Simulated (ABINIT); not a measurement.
# Beyond one shot: WSe2 (P6_3/mmc), part 2 of 3

Aim: iterate the self-energy on WSe2 (P6_3/mmc) and follow the gap from cycle to cycle.

ABINIT 10.8.3; PBE and many-body steps on it, plane waves. Known limits of the many-body steps: not at the basis limit; no spin-orbit coupling; coarse k mesh.

So far. Step 4 (G0W0): The gap on the mesh goes from 1.33 eV to 1.88 eV, a correction of +0.55 eV. Step 5 (QSGW, cycle 1): Against G0W0 in ABINIT (3×3×1 mesh, 131 bands, screening to 87.1 eV, Godby-Needs plasmon pole), the gap moves by +0.122 eV.

The database entry behind the starting cell differs from later determinations by our own check (a about 0.2 % long), so it need not match the best structure at ambient conditions.

**6. Screening, 3×3×1 mesh, 131 bands, screening to 87.1 eV**

This step: RPA screening on PBE, plane waves, norm-conserving pseudopotentials.

The input, run.abi:

```
acell 3*1.0 Angstrom
rprim 
  3.290000000028 -0.000000000007 0.000000000000
  -1.645000000008 2.849223578479 0.000000000000
  0.000000000000 0.000000000000 12.970000000000
ntypat 2
znucl 74 34
natom 6
typat 1 1 2 2 2 2
xred 
  0.333333333333 0.666666666667 0.250000000000
  0.666666666667 0.333333333333 0.750000000000
  0.333333333333 0.666666666667 0.621000000000
  0.666666666667 0.333333333333 0.121000000000
  0.333333333333 0.666666666667 0.879000000000
  0.666666666667 0.333333333333 0.379000000000
pp_dirpath "pseudos"
pseudos "W.upf, Se.upf"
ecut 58
ngkpt 3 3 1
nshiftk 1
shiftk 0 0 0
kptopt 1
chksymbreak 0
istwfk *1
occopt 1
irdwfk 1
optdriver 3
nband 131
ecuteps 3.2
inclvkb 2
awtr 1
symchi 1
gwcalctyp 28
mbpt_sciss 0.715 eV
nqptdm 1
qptdm 
  0 0 0
indata_prefix "in"
outdata_prefix "out"
tmpdata_prefix "tmp"
```

The run is started by

```bash
> OMP_NUM_THREADS=1 mpirun -n 4 abinit run.abi > log
```

What it wrote:

```text
.Version 10.8.3 of ABINIT. v10.8.2 released Aug 2026.

 Symmetries : space group P6_3/m m c (#194); Bravais hP (primitive hexag.)
[... echo of the input left out ...]
== DATASET  1 ==================================================================
-   mpi_nproc: 4, omp_nthreads: 1 (-1 if OMP is not activated)

--- !DatasetInfo
iteration_state: {dtset: 1, }
dimensions: {natom: 6, nkpt: 3, mband: 131, nsppol: 1, nspinor: 1, nspden: 1, mpw: 17365, }
cutoff_energies: {ecut:  58.0, pawecutdg:  -1.0, }
electrons: {nelect:   1.24000000E+02, charge:   0.00000000E+00, occopt:   1.00000000E+00, tsmear:   1.00000000E-02, }

 SCREENING: Calculation of the susceptibility and dielectric matrices

 Based on a program developped by R.W. Godby, V. Olevano, G. Onida, and L. Reining.
 Incorporated in ABINIT by V. Olevano, G.-M. Rignanese, and M. Torrent.
.Using double precision arithmetic ; gwpc =  8

[... cell and pseudopotentials left out ...]
--------------------------------------------------------------------------------

 ==== K-mesh for the wavefunctions ====
 Number of points in the irreducible wedge :     3
[... list of points left out ...]
 Together with 24 symmetry operations and time-reversal symmetry
 yields     9 points in the full Brillouin Zone.

 ==== Q-mesh for the screening function ====
 Number of points in the irreducible wedge :     3
[... list of points left out ...]
 Together with 24 symmetry operations and time-reversal symmetry
 yields     9 points in the full Brillouin Zone.

 setmesh: FFT mesh size selected  =    24x   24x  108
          total number of points  =        62208

 vcoul_init : cutoff-mode = AUXILIARY_FUNCTION
 q-points for optical limit:   1
     1)      0.000010    0.000020    0.000030

 Dielectric matrix will be calculated only for some
 selected q points provided by the user through the input variables
 nqptdm and qptdm

- screening: taking advantage of time-reversal symmetry
- Maximum band index for partially occupied states nbvw = 62
- Remaining bands to be divided among processors   nbcw = 69
- Number of bands treated by each node ~17

 rdqps: reading QP wavefunctions of the previous step
        looking for file in_QPS
 file not found, 1st iteration initialized with KS eigenelements

 screening : performing a first self-consistency
 update of the energies in W by a scissor operator
 applying a scissor operator of [eV] :   0.715

 Number of electrons calculated from density =  124.0000; Expected =  124.0000
 average of density, n =  0.151134
 r_s =    1.1646
 omega_plasma =   37.5005 [eV]

 calculating chi0 at frequencies [eV] :
  1    0.000000E+00    0.000000E+00
  2    0.000000E+00    3.750049E+01

--------------------------------------------------------------------------------
  q-point number  1        q = ( 0.000000, 0.000000, 0.000000) [r.l.u.]
--------------------------------------------------------------------------------
[... chi0 elements left out ...]
 For q-point:  0.000010 0.000020 0.000030
  dielectric constant =  15.4082
  dielectric constant without local fields =  16.6605

  Average fulfillment of the sum rule on Im[epsilon] for q-point    1 :     36.78  [%]
[... wings left out ...]
== END DATASET(S) ==============================================================
================================================================================

 -outvars: echo values of variables after computation  --------
           etotal      0.0000000000E+00
            nband         131
             nkpt           3
          spgroup         194
 [... the other variables as echoed above ...]

 Calculation completed.
```

The job ended after 72 s (4 MPI ranks of Arm Neoverse V1, shared host; peak memory 2.4 GiB).

Numbers from this step:

```
ε∞ with local fields, on this mesh, along the program's q direction : 15.41
the same without local fields                                       : 16.66
plasma frequency                                                    : 37.50 eV
plane waves in the screening matrix                                 : 229
```

This screening uses the functional's bands under a rigid shift, the mean opening of the cycle before.

**7. Screening, 3×3×1 mesh, 131 bands, screening to 87.1 eV**

This step: RPA screening on PBE from quasiparticle energies and orbitals, plane waves, norm-conserving pseudopotentials.

run.abi: that of step 6 with these lines changed.

```diff
@@ -33,7 +33,8 @@
 symchi 1
+irdqps 1
 gwcalctyp 28
-mbpt_sciss 0.715 eV
-nqptdm 1
+nqptdm 2
 qptdm 
-  0 0 0
+  0.3333333333 0.0000000000 0.0000000000
+  0.3333333333 0.3333333333 0.0000000000
 indata_prefix "in"
```

The input, mrgscr.stdin:

```
2
merged
q0_SCR
out_SCR
1
```

The run is started by

```bash
> OMP_NUM_THREADS=1 mpirun -n 4 abinit run.abi > log; mrgscr < mrgscr.stdin
```

What it wrote:

```text
.Version 10.8.3 of ABINIT. v10.8.2 released Aug 2026.

 Symmetries : space group P6_3/m m c (#194); Bravais hP (primitive hexag.)
[... echo of the input left out ...]
== DATASET  1 ==================================================================
-   mpi_nproc: 4, omp_nthreads: 1 (-1 if OMP is not activated)

--- !DatasetInfo
iteration_state: {dtset: 1, }
dimensions: {natom: 6, nkpt: 3, mband: 131, nsppol: 1, nspinor: 1, nspden: 1, mpw: 17365, }
cutoff_energies: {ecut:  58.0, pawecutdg:  -1.0, }
[...]
q-point number  2        q = ( 0.333333, 0.333333, 0.000000) [r.l.u.]
--------------------------------------------------------------------------------
[... chi0 elements left out ...]
  Average fulfillment of the sum rule on Im[epsilon] for q-point    3 :     30.48  [%]

== END DATASET(S) ==============================================================
================================================================================

 -outvars: echo values of variables after computation  --------
           etotal      0.0000000000E+00
            nband         131
             nkpt           3
          spgroup         194
 [... the other variables as echoed above ...]

 Calculation completed.
```

The job ended after 20 s (4 MPI ranks; peak memory 1.7 GiB).

This step gave:

```
plasma frequency                    : 37.50 eV
plane waves in the screening matrix : 229
```

This screening reads the quasiparticle levels of the cycle before.

**8. QSGW, cycle 2**

The corrected levels of the last cycle go back in.

This step: QSGW on PBE, plane waves, norm-conserving pseudopotentials.

run.abi: that of step 7 with these lines changed.

```diff
@@ -27,14 +27,21 @@
 irdwfk 1
-optdriver 3
+optdriver 4
 nband 131
-ecuteps 3.2
-inclvkb 2
-awtr 1
-symchi 1
-irdqps 1
 gwcalctyp 28
-nqptdm 2
-qptdm 
+ecutsigx 58
+symsigma 0
+nkptgw 3
+kptgw 
+  0.0000000000 0.0000000000 0.0000000000
   0.3333333333 0.0000000000 0.0000000000
   0.3333333333 0.3333333333 0.0000000000
+bdgw 
+  49 68
+  49 68
+  49 68
+ecuteps 3.2
+irdscr 1
+ppmodel 1
+irdqps 1
+rhoqpmix 0.3
 indata_prefix "in"
```

The run is started by

```bash
> OMP_NUM_THREADS=1 mpirun -n 4 abinit run.abi > log
```

What it wrote:

```text
.Version 10.8.3 of ABINIT. v10.8.2 released Aug 2026.

 Symmetries : space group P6_3/m m c (#194); Bravais hP (primitive hexag.)
[... echo of the input left out ...]
== DATASET  1 ==================================================================
-   mpi_nproc: 4, omp_nthreads: 1 (-1 if OMP is not activated)

--- !DatasetInfo
iteration_state: {dtset: 1, }
dimensions: {natom: 6, nkpt: 3, mband: 131, nsppol: 1, nspinor: 1, nspden: 1, mpw: 17365, }
cutoff_energies: {ecut:  58.0, pawecutdg:  -1.0, }
[...]
Convergence of QP corrections
 >>>>> For spin  1 <<<<<
.  kptgw no:  1; Maximum DeltaE = (   0.000   0.000) for band index:  7
.  kptgw no:  2; Maximum DeltaE = (   0.000   0.000) for band index: 17
.  kptgw no:  3; Maximum DeltaE = (  -0.362   0.001) for band index: 15

== END DATASET(S) ==============================================================
================================================================================

 -outvars: echo values of variables after computation  --------
           etotal      0.0000000000E+00
            nband         131
             nkpt           3
          spgroup         194
 [... the other variables as echoed above ...]

 Calculation completed.
```

It took 79 s on 4 MPI ranks; peak memory 3.1 GiB; 5.3 min of CPU time.

Numbers from this step:

| Item | Value |
| --- | --- |
| quasiparticle gap on the points computed | 1.813 eV |
| gap of the density functional on the mesh | 1.330 eV |
| k of the valence top | 0, 0, 0 |
| k of the conduction bottom | 0.3333, 0.3333, 0 |
| least direct quasiparticle gap on the computed points | 2.214 eV |

Against the cycle before, the gap moves by −0.194 eV.

**9. Screening, 3×3×1 mesh, 131 bands, screening to 87.1 eV**

This step: RPA screening on PBE, plane waves, norm-conserving pseudopotentials.

run.abi: that of step 8 with these lines changed.

```diff
@@ -27,21 +27,13 @@
 irdwfk 1
-optdriver 4
+optdriver 3
 nband 131
+ecuteps 3.2
+inclvkb 2
+awtr 1
+symchi 1
 gwcalctyp 28
-ecutsigx 58
-symsigma 0
-nkptgw 3
-kptgw 
-  0.0000000000 0.0000000000 0.0000000000
-  0.3333333333 0.0000000000 0.0000000000
-  0.3333333333 0.3333333333 0.0000000000
-bdgw 
-  49 68
-  49 68
-  49 68
-ecuteps 3.2
-irdscr 1
-ppmodel 1
-irdqps 1
-rhoqpmix 0.3
+mbpt_sciss 0.698 eV
+nqptdm 1
+qptdm 
+  0 0 0
 indata_prefix "in"
```

What it wrote:

```text
.Version 10.8.3 of ABINIT. v10.8.2 released Aug 2026.

 Symmetries : space group P6_3/m m c (#194); Bravais hP (primitive hexag.)
[... echo of the input left out ...]
== DATASET  1 ==================================================================
-   mpi_nproc: 4, omp_nthreads: 1 (-1 if OMP is not activated)

--- !DatasetInfo
iteration_state: {dtset: 1, }
dimensions: {natom: 6, nkpt: 3, mband: 131, nsppol: 1, nspinor: 1, nspden: 1, mpw: 17365, }
cutoff_energies: {ecut:  58.0, pawecutdg:  -1.0, }
[...]
[... chi0 elements left out ...]
 For q-point:  0.000010 0.000020 0.000030
  dielectric constant =  15.4748
  dielectric constant without local fields =  16.7375

  Average fulfillment of the sum rule on Im[epsilon] for q-point    1 :     36.73  [%]
[... wings left out ...]
== END DATASET(S) ==============================================================
================================================================================

 -outvars: echo values of variables after computation  --------
           etotal      0.0000000000E+00
            nband         131
             nkpt           3
          spgroup         194
 [... the other variables as echoed above ...]

 Calculation completed.
```

The job ended after 72 s (4 MPI ranks; peak memory 2.4 GiB).

This step gave:

```
ε∞ with local fields, on this mesh, along the program's q direction : 15.47
the same without local fields                                       : 16.74
plasma frequency                                                    : 37.50 eV
plane waves in the screening matrix                                 : 229
```

This screening uses the functional's bands under a rigid shift, the mean opening of the cycle before.

**10. Screening, 3×3×1 mesh, 131 bands, screening to 87.1 eV**

This step: RPA screening on PBE from quasiparticle energies and orbitals, plane waves, norm-conserving pseudopotentials.

run.abi: that of step 9 with these lines changed.

```diff
@@ -33,7 +33,8 @@
 symchi 1
+irdqps 1
 gwcalctyp 28
-mbpt_sciss 0.698 eV
-nqptdm 1
+nqptdm 2
 qptdm 
-  0 0 0
+  0.3333333333 0.0000000000 0.0000000000
+  0.3333333333 0.3333333333 0.0000000000
 indata_prefix "in"
```

mrgscr.stdin is that of step 7.

The run is started by

```bash
> OMP_NUM_THREADS=1 mpirun -n 4 abinit run.abi > log; mrgscr < mrgscr.stdin
```

What it wrote:

```text
.Version 10.8.3 of ABINIT. v10.8.2 released Aug 2026.

 Symmetries : space group P6_3/m m c (#194); Bravais hP (primitive hexag.)
[... echo of the input left out ...]
== DATASET  1 ==================================================================
-   mpi_nproc: 4, omp_nthreads: 1 (-1 if OMP is not activated)

--- !DatasetInfo
iteration_state: {dtset: 1, }
dimensions: {natom: 6, nkpt: 3, mband: 131, nsppol: 1, nspinor: 1, nspden: 1, mpw: 17365, }
cutoff_energies: {ecut:  58.0, pawecutdg:  -1.0, }
[...]
q-point number  2        q = ( 0.333333, 0.333333, 0.000000) [r.l.u.]
--------------------------------------------------------------------------------
[... chi0 elements left out ...]
  Average fulfillment of the sum rule on Im[epsilon] for q-point    3 :     30.54  [%]

== END DATASET(S) ==============================================================
================================================================================

 -outvars: echo values of variables after computation  --------
           etotal      0.0000000000E+00
            nband         131
             nkpt           3
          spgroup         194
 [... the other variables as echoed above ...]

 Calculation completed.
```

The job ended after 20 s (4 MPI ranks; peak memory 1.7 GiB; 81 s of CPU time).

Numbers from this step:

```yaml
plasma_frequency: 37.50 eV
plane_waves_in_the_screening_matrix: 229
```

This screening reads the quasiparticle levels of the cycle before.

**11. QSGW, cycle 3**

This step: QSGW on PBE, plane waves, norm-conserving pseudopotentials.

run.abi: that of step 10 with these lines changed.

```diff
@@ -27,14 +27,21 @@
 irdwfk 1
-optdriver 3
+optdriver 4
 nband 131
-ecuteps 3.2
-inclvkb 2
-awtr 1
-symchi 1
-irdqps 1
 gwcalctyp 28
-nqptdm 2
-qptdm 
+ecutsigx 58
+symsigma 0
+nkptgw 3
+kptgw 
+  0.0000000000 0.0000000000 0.0000000000
   0.3333333333 0.0000000000 0.0000000000
   0.3333333333 0.3333333333 0.0000000000
+bdgw 
+  49 68
+  49 68
+  49 68
+ecuteps 3.2
+irdscr 1
+ppmodel 1
+irdqps 1
+rhoqpmix 0.3
 indata_prefix "in"
```

The run is started by

```bash
> OMP_NUM_THREADS=1 mpirun -n 4 abinit run.abi > log
```

What it wrote:

```text
.Version 10.8.3 of ABINIT. v10.8.2 released Aug 2026.

 Symmetries : space group P6_3/m m c (#194); Bravais hP (primitive hexag.)
[... echo of the input left out ...]
== DATASET  1 ==================================================================
-   mpi_nproc: 4, omp_nthreads: 1 (-1 if OMP is not activated)

--- !DatasetInfo
iteration_state: {dtset: 1, }
dimensions: {natom: 6, nkpt: 3, mband: 131, nsppol: 1, nspinor: 1, nspden: 1, mpw: 17365, }
cutoff_energies: {ecut:  58.0, pawecutdg:  -1.0, }
[...]
Convergence of QP corrections
 >>>>> For spin  1 <<<<<
.  kptgw no:  1; Maximum DeltaE = ( -14.324  -0.000) for band index: 13
.  kptgw no:  2; Maximum DeltaE = ( -13.645  -0.000) for band index: 16
.  kptgw no:  3; Maximum DeltaE = (  -0.021  -0.000) for band index: 16

== END DATASET(S) ==============================================================
================================================================================

 -outvars: echo values of variables after computation  --------
           etotal      0.0000000000E+00
            nband         131
             nkpt           3
          spgroup         194
 [... the other variables as echoed above ...]

 Calculation completed.
```

Wall time 81 s (4 MPI ranks); peak memory 3.1 GiB.

This step gave:

```yaml
quasiparticle_gap_on_the_points_computed: 1.769 eV
gap_of_the_density_functional_on_the_mesh: 1.330 eV
k_of_the_valence_top: 0, 0, 0
k_of_the_conduction_bottom: 0.3333, 0.3333, 0
least_direct_quasiparticle_gap_on_the_computed_points: 2.186 eV
```

Against the cycle before, the gap moves by −0.044 eV.

**12. Screening, 3×3×1 mesh, 131 bands, screening to 87.1 eV**

This step: RPA screening on PBE, plane waves, norm-conserving pseudopotentials.

run.abi: that of step 11 with these lines changed.

```diff
@@ -27,21 +27,13 @@
 irdwfk 1
-optdriver 4
+optdriver 3
 nband 131
+ecuteps 3.2
+inclvkb 2
+awtr 1
+symchi 1
 gwcalctyp 28
-ecutsigx 58
-symsigma 0
-nkptgw 3
-kptgw 
-  0.0000000000 0.0000000000 0.0000000000
-  0.3333333333 0.0000000000 0.0000000000
-  0.3333333333 0.3333333333 0.0000000000
-bdgw 
-  49 68
-  49 68
-  49 68
-ecuteps 3.2
-irdscr 1
-ppmodel 1
-irdqps 1
-rhoqpmix 0.3
+mbpt_sciss 0.703 eV
+nqptdm 1
+qptdm 
+  0 0 0
 indata_prefix "in"
```

What it wrote:

```text
.Version 10.8.3 of ABINIT. v10.8.2 released Aug 2026.

 Symmetries : space group P6_3/m m c (#194); Bravais hP (primitive hexag.)
[... echo of the input left out ...]
== DATASET  1 ==================================================================
-   mpi_nproc: 4, omp_nthreads: 1 (-1 if OMP is not activated)

--- !DatasetInfo
iteration_state: {dtset: 1, }
dimensions: {natom: 6, nkpt: 3, mband: 131, nsppol: 1, nspinor: 1, nspden: 1, mpw: 17365, }
cutoff_energies: {ecut:  58.0, pawecutdg:  -1.0, }
[...]
[... chi0 elements left out ...]
 For q-point:  0.000010 0.000020 0.000030
  dielectric constant =  15.4551
  dielectric constant without local fields =  16.7147

  Average fulfillment of the sum rule on Im[epsilon] for q-point    1 :     36.74  [%]
[... wings left out ...]
== END DATASET(S) ==============================================================
================================================================================

 -outvars: echo values of variables after computation  --------
           etotal      0.0000000000E+00
            nband         131
             nkpt           3
          spgroup         194
 [... the other variables as echoed above ...]

 Calculation completed.
```

The job ended after 72 s (4 MPI ranks; peak memory 2.4 GiB).

Numbers from this step:

| Property | Result |
| --- | --- |
| ε∞ with local fields, on this mesh, along the program's q direction | 15.46 |
| the same without local fields | 16.71 |
| plasma frequency | 37.50 eV |
| plane waves in the screening matrix | 229 |

This screening uses the functional's bands under a rigid shift, the mean opening of the cycle before.

**13. Screening, 3×3×1 mesh, 131 bands, screening to 87.1 eV**

This step: RPA screening on PBE from quasiparticle energies and orbitals, plane waves, norm-conserving pseudopotentials.

run.abi: that of step 12 with these lines changed.

```diff
@@ -33,7 +33,8 @@
 symchi 1
+irdqps 1
 gwcalctyp 28
-mbpt_sciss 0.703 eV
-nqptdm 1
+nqptdm 2
 qptdm 
-  0 0 0
+  0.3333333333 0.0000000000 0.0000000000
+  0.3333333333 0.3333333333 0.0000000000
 indata_prefix "in"
```

mrgscr.stdin is that of step 10.

The run is started by

```bash
> OMP_NUM_THREADS=1 mpirun -n 4 abinit run.abi > log; mrgscr < mrgscr.stdin
```

What it wrote:

```text
.Version 10.8.3 of ABINIT. v10.8.2 released Aug 2026.

 Symmetries : space group P6_3/m m c (#194); Bravais hP (primitive hexag.)
[... echo of the input left out ...]
== DATASET  1 ==================================================================
-   mpi_nproc: 4, omp_nthreads: 1 (-1 if OMP is not activated)

--- !DatasetInfo
iteration_state: {dtset: 1, }
dimensions: {natom: 6, nkpt: 3, mband: 131, nsppol: 1, nspinor: 1, nspden: 1, mpw: 17365, }
cutoff_energies: {ecut:  58.0, pawecutdg:  -1.0, }
[...]
q-point number  2        q = ( 0.333333, 0.333333, 0.000000) [r.l.u.]
--------------------------------------------------------------------------------
[... chi0 elements left out ...]
  Average fulfillment of the sum rule on Im[epsilon] for q-point    3 :     30.51  [%]

== END DATASET(S) ==============================================================
================================================================================

 -outvars: echo values of variables after computation  --------
           etotal      0.0000000000E+00
            nband         131
             nkpt           3
          spgroup         194
 [... the other variables as echoed above ...]

 Calculation completed.
```

Elapsed: 20 s, on 4 MPI ranks; peak memory 1.7 GiB; 81 s of CPU time.

This step gave:

```yaml
plasma_frequency: 37.50 eV
plane_waves_in_the_screening_matrix: 229
```

This screening reads the quasiparticle levels of the cycle before.

[end of part 2 of 3]

[Paths, hosts, dates, memory and timing lines, banners, echoed tables and standing remarks are left out of the program output.]

[Logs are printed without paths, hosts, clocks, repeated set-up lines and the standing remarks that a program may print on its own settings, such as how far it seeks lower states.]

[Runs of the session that timed out or met a known fault of the program may be left out.]

[Hosts, paths, dates, database ids (printed as entryN), source tags and the programs' standing remarks are cut or masked in the printed files.]

[G0W0 gaps are taken among the corrected bands and points alone; a level outside them can change the order at an edge.]

[Where the unnamed code stands beside ABINIT at settings called matched, ABINIT's density can come from a denser mesh and the files from another edition; pairs whose starting gaps differed by over 0.03 eV were left out, so agreement reads better than it is.]
